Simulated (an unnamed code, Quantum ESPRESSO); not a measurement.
# Mode couplings of Ti (P6_3/mmc) in a second program, part 3 of 4

Each step names its level of theory.

So far, highest frequency, solved or plainly interpolated (cm⁻¹): step 4 (phonons and couplings with ph.x: Fermi–Dirac smearing of …) 276. The relaxed cell has a = 2.938, c = 4.653 Å (conventional setting).

### Step 5. Matrix elements on the k mesh: PseudoDojo files, cutoff 1142.88 eV, Fermi–Dirac smearing of 0.1 eV

The exported deformation potentials allow the same Gaussian double-delta sums that other programs print.

This step: DFT PBE, scalar-relativistic, plane waves, PseudoDojo norm-conserving pseudopotentials (unnamed code).

Contents of input.yaml:

```yaml
crystal:
  lattice:
    - [2.9375799284, 0.0, 0.0]
    - [-1.4687899642, 2.5440188436, 0.0]
    - [0.0, 0.0, 4.6525728535]
  atoms:
    - { symbol: Ti, position: [0.3333333333, 0.6666666667, 0.25] }
    - { symbol: Ti, position: [0.6666666667, 0.3333333333, 0.75] }
kpoints:
  mp_grid: { grid: [8, 8, 6] }
hamiltonian:
  xc: pbe
  pseudopotentials: { kind: nc, accuracy: standard }
scf:
  occupations: { method: fermi_dirac, width: 0.1 }
  n_extra_bands: 14
output:
  eigenvalues: true
basis:
  ecutwfc: 1142.878
phonons:
  method: dfpt
  qmesh: [2, 2, 2]
  temperatures: { t_max: 1000, t_step: 50 }
  qpath:
    path:
      - [[0.0, 0.0, 0.0], [0.5, 0.0, 0.0], [0.33333333, 0.33333333, 0.0], [0.0, 0.0, 0.0], [0.0, 0.0, 0.5], [0.5, 0.0, 0.5], [0.33333333, 0.33333333, 0.5], [0.0, 0.0, 0.5]]
      - [[0.5, 0.0, 0.5], [0.5, 0.0, 0.0]]
      - [[0.33333333, 0.33333333, 0.5], [0.33333333, 0.33333333, 0.0]]
    npoints: 10
  electron_phonon_deformation_potentials: { window_half_width: 2.5 }
```

Command:

```console
$ dft run input.yaml --threads 4 --pin off --max-ram 12288MiB --backend cpu --events-out ev --progress --plain --runs-dir out
```

Numbers of over 12 decimals in the logs are rounded to 6 here.

Log:

```text
Warning: basis.ecutwfc = 1142.878 eV is below the records' recommended 1142.878222 eV, and the density's cutoff is lower with it unless basis.ecutrho_ratio is high enough to keep the records' density cutoff: compare with a run at a higher cutoff
[...]
Crystal: 2 atoms, lattice volume = 34.770 Å³
Basis set: ecut = 1142.878 eV, 2983 PW (Γ), exchange–correlation on 72×72×108 points (8 copies of the dense FFT grid, shifted against one another)
Bands: 26, of which v1, the nominal top of the filled ones, is band 12 counted from 1 (11 counted from 0)
Symmetry: 24 space group operations
k-points: 40 of 384
[...]
SCF iter   1: F=—  HF=-3230.680148 eV  |F-HF|=—  |Δ(HF+E_count)|=         —  Δρ=5.86e-2  dr2=1.16e0  ethr=3.10e-3  ⟨swp⟩=5.8  Hψ=4734  notcnv=0  defer=44
[...]
SCF iter   8: F=-3230.323613 eV  HF=-3230.323613 eV  |F-HF|=1.82e-12  |Δ(HF+E_count)|=  5.96e-11  Δρ=1.58e-7  dr2=4.77e-12  ethr=1.00e-12  ⟨swp⟩=11.6  Hψ=5562  notcnv=0
SCF 1 converged in 8 iterations: F = -3230.323613 eV  dr2 = 4.77e-12
NSCF: frozen V_eff on 40 k-points
[...]
DFPT response loops at q = (0, 0, 0) (fractional): preconditioner auto → Kerker (q_TF=auto, 2.565 Å⁻¹) (partly filled bands, converged f_vac=0.000); β = 1.00, the filter's whole step (`scf.mixing.beta` (0.50) is not read by the response loops under this deck's `scf.mixing.preconditioner`; to damp them name `kerker` or `kerker_dos`, under which they read `scf.mixing.beta`, and type it under 1.00, their step now; both keys bind the ground state too); Anderson in place of MSR1; while a model of the screening serves, it and β = 1 on shorter waves in the place of filter and β
[...]
SCF converged after 8 iterations
Free energy (F): -3230.323613 eV
[...]
Internal energy: -3230.249580 eV  (E = F + TS)
E sigma→0 (E₀):  -3230.286596 eV
Entropy (-TS):   -0.074033 eV (-37.017 meV/atom)
Fermi energy:    13.375060 eV
[...]
--- Band table (eV; the first three rows and the last of 40) ---
  k-point 0: bands = [... 8 lower, 7.2065, 10.7134, 14.1491, 14.1765, 14.1765, 14.2964, 14.6766, 14.6766, ... 10 higher]
  k-point 1: bands = [... 8 lower, 7.4393, 10.5822, 13.7978, 14.0817, 14.0817, 14.1681, 14.5544, 14.5544, ... 10 higher]
  k-point 2: bands = [... 8 lower, 8.1000, 10.0239, 13.3966, 13.8410, 14.0051, 14.0051, 14.2987, 14.2987, ... 10 higher]
  k-point 39: bands = [... 8 lower, 11.7370, 11.7370, 12.7301, 12.7301, 13.1578, 13.1578, 15.1158, 15.1158, ... 10 higher]
--- Phonons (Γ-DFPT): 2 representative perturbations + reference (Σ response iterations 9) ---
  ASR residual: 2.515e-3 → 0.000e0 eV/Å²; symmetrization residual: 5.729e-14 eV/Å²
  ASR residual per site (eV/Å²): 2.51e-3 2.51e-3
  Γ frequencies (cm⁻¹): 0.00 0.00 0.00 121.36 121.36 190.45
--- Phonons (arbitrary-q DFPT): 4 irreducible q on the 2×2×2 mesh ---
  q = [0.0000, 0.0000, 0.0000] (star 1, of the zone-centre solve; hermiticity 3.56e-14, symmetrization 1.82e-14): -0.00 -0.00 -0.00 121.36 121.36 190.45
  q = [0.0000, 0.0000, -0.5000] (star 1, 2 solved perturbations in 116 linear systems a pass and spin channel, the states on 40 of 384 k-point pairs; hermiticity 3.48e-13, symmetrization 3.98e-13): 91.81 91.81 91.81 91.81 191.40 191.40
[...]
sum rule: each row above includes the acoustic sum rule's correction from the zone centre's row sums; it moved no ω² by more than (3.78 cm⁻¹)²
  mesh force constants: q→R imaginary residual 1.38e-17; ASR residual 2.515e-3 → 0.000e0 eV/Å²; symmetrization residual 8.882e-15 eV/Å²
  interpolated dispersion: 93 rows × 6 modes
  density of states and harmonic sums: on the 24×24×14 q-mesh, interpolated from the force constants of a 2×2×2 supercell (no non-analytic term)
  largest difference from the sums on the solved wave vectors: F 6.00e-2 eV, S 9.23e-5 and C_V 3.23e-5 eV/K
  zero-point energy: 0.065969 eV/cell   skipped modes (ω ≤ 0): 3   left out of the sums: 6.20e-5 of the cell's modes: C_V's classical limit lies that fraction below 3 k_B per atom; for a crystal, a wire or a layer, F and S can be off by more, and a phonons.interpolated_qmesh denser along its periods is the remedy for the sampling
Electron–phonon deformation potentials of 4 wavevectors written to <dir>
```

Elapsed: 69 s, on 4 threads of Arm Neoverse V1, shared host; peak memory 2.2 GiB.

In the SCF lines HF is the Harris–Foulkes energy and dr2 the Hartree energy of the density residual, in eV; the loop may stop once dr2 is under the threshold and the program's other checks hold. Hψ counts applications of the Hamiltonian.

Numbers from this step:

```yaml
zero_point_energy: 0.06597 eV/cell
share_of_imaginary_modes_in_the_plain_interpolation_between_solved_wavevectors: 0
highest_frequency_solved_or_plainly_interpolated: 264.1 cm⁻¹
debye_temperature_second_moment: 343 K
```

Allen's double-delta sum on the run's k mesh, delta = exp(-(x/sigma)^2)/(sigma sqrt(pi)); at the zone centre the sum is no linewidth. Double-delta sums:

```csv
q1,q2,q3,star,mode,omega (meV),"lambda_q, sigma 0.05 eV","lambda_q, sigma 0.1 eV","lambda_q, sigma 0.2 eV","lambda_q, sigma 0.3 eV","lambda_q, sigma 0.4 eV",half width at sigma 0.2 (meV),<D²> at sigma 0.2 ((eV/Å)²),nesting at sigma 0.2 (1/eV²)
0,0,0,1,1,-3.07e-7,-,-,-,-,-,4.98e-5,1.35e-4,2.682
0,0,0,1,2,-1.76e-7,-,-,-,-,-,4.98e-5,1.35e-4,2.682
0,0,0,1,3,-7.95e-8,-,-,-,-,-,4.98e-5,1.35e-4,2.682
0,0,0,1,4,15.05,2.984,1.406,0.521,0.3077,0.238,0.3678,0.9999,2.682
0,0,0,1,5,15.05,2.984,1.406,0.521,0.3077,0.238,0.3678,0.9999,2.682
0,0,0,1,6,23.61,0.1378,0.314,0.3504,0.3047,0.2742,0.6091,1.656,2.682
0,0,-0.5,1,1,11.38,0.02268,0.1568,0.1604,0.1379,0.1317,0.06481,0.3039,1.555
0,0,-0.5,1,2,11.38,0.02268,0.1568,0.1604,0.1379,0.1317,0.06481,0.3039,1.555
0,0,-0.5,1,3,11.38,0.02268,0.1568,0.1604,0.1379,0.1317,0.06481,0.3039,1.555
0,0,-0.5,1,4,11.38,0.02268,0.1568,0.1604,0.1379,0.1317,0.06481,0.3039,1.555
0,0,-0.5,1,5,23.73,4.89e-4,0.02631,0.07064,0.08314,0.08876,0.124,0.5817,1.555
0,0,-0.5,1,6,23.73,4.89e-4,0.02631,0.07064,0.08314,0.08876,0.124,0.5817,1.555
0,-0.5,0,3,1,12.77,0.01278,0.2563,0.3005,0.2577,0.2517,0.1528,0.8956,1.244
0,-0.5,0,3,2,14.51,0.002218,0.05839,0.188,0.2246,0.2599,0.1235,0.7235,1.244
0,-0.5,0,3,3,25.95,8.42e-6,0.009804,0.04507,0.07034,0.09372,0.09466,0.5548,1.244
0,-0.5,0,3,4,27.98,0.7053,0.2211,0.07257,0.05346,0.05048,0.1771,1.038,1.244
0,-0.5,0,3,5,28.08,0.005163,0.08433,0.1111,0.1151,0.1273,0.2732,1.601,1.244
0,-0.5,0,3,6,30.3,0.1465,0.06274,0.08187,0.08645,0.09187,0.2343,1.373,1.244
0,-0.5,-0.5,3,1,21.52,2.27e-6,0.008286,0.0435,0.07102,0.09207,0.06281,0.7645,0.5989
0,-0.5,-0.5,3,2,21.52,2.27e-6,0.008286,0.0435,0.07102,0.09207,0.06281,0.7645,0.5989
0,-0.5,-0.5,3,3,21.61,1.08e-5,0.01712,0.04989,0.05992,0.06885,0.07263,0.8841,0.5989
0,-0.5,-0.5,3,4,21.61,1.08e-5,0.01712,0.04989,0.05992,0.06885,0.07263,0.8841,0.5989
0,-0.5,-0.5,3,5,32.41,3.96e-6,0.01343,0.06008,0.07475,0.0846,0.1968,2.395,0.5989
0,-0.5,-0.5,3,6,32.41,3.96e-6,0.01343,0.06008,0.07475,0.0846,0.1968,2.395,0.5989
```

Mean over the q mesh without its centre; few wavevectors enter, so none of the widths can be taken as converged. The coupling constant λ, lambda by Gaussian width:

```csv
Gaussian width (eV),"coupling constant λ, lambda"
0.050,0.387
0.100,0.427
0.200,0.586
0.300,0.625
0.400,0.686
```

Among the solved wavevectors the lowest mode, translations apart, is 91.8 cm⁻¹, so these are real on this k mesh.

(Part 3 of 4 ends here.)

[Logs are printed without paths, hosts, clocks, repeated set-up lines and the standing remarks that a program may print on its own settings, such as how far it seeks lower states.]

[Hosts, paths, dates, database ids (printed as entryN), source tags and the programs' standing remarks are cut or masked in the printed files.]

[This study's Quantum ESPRESSO runs used version 7.5.]
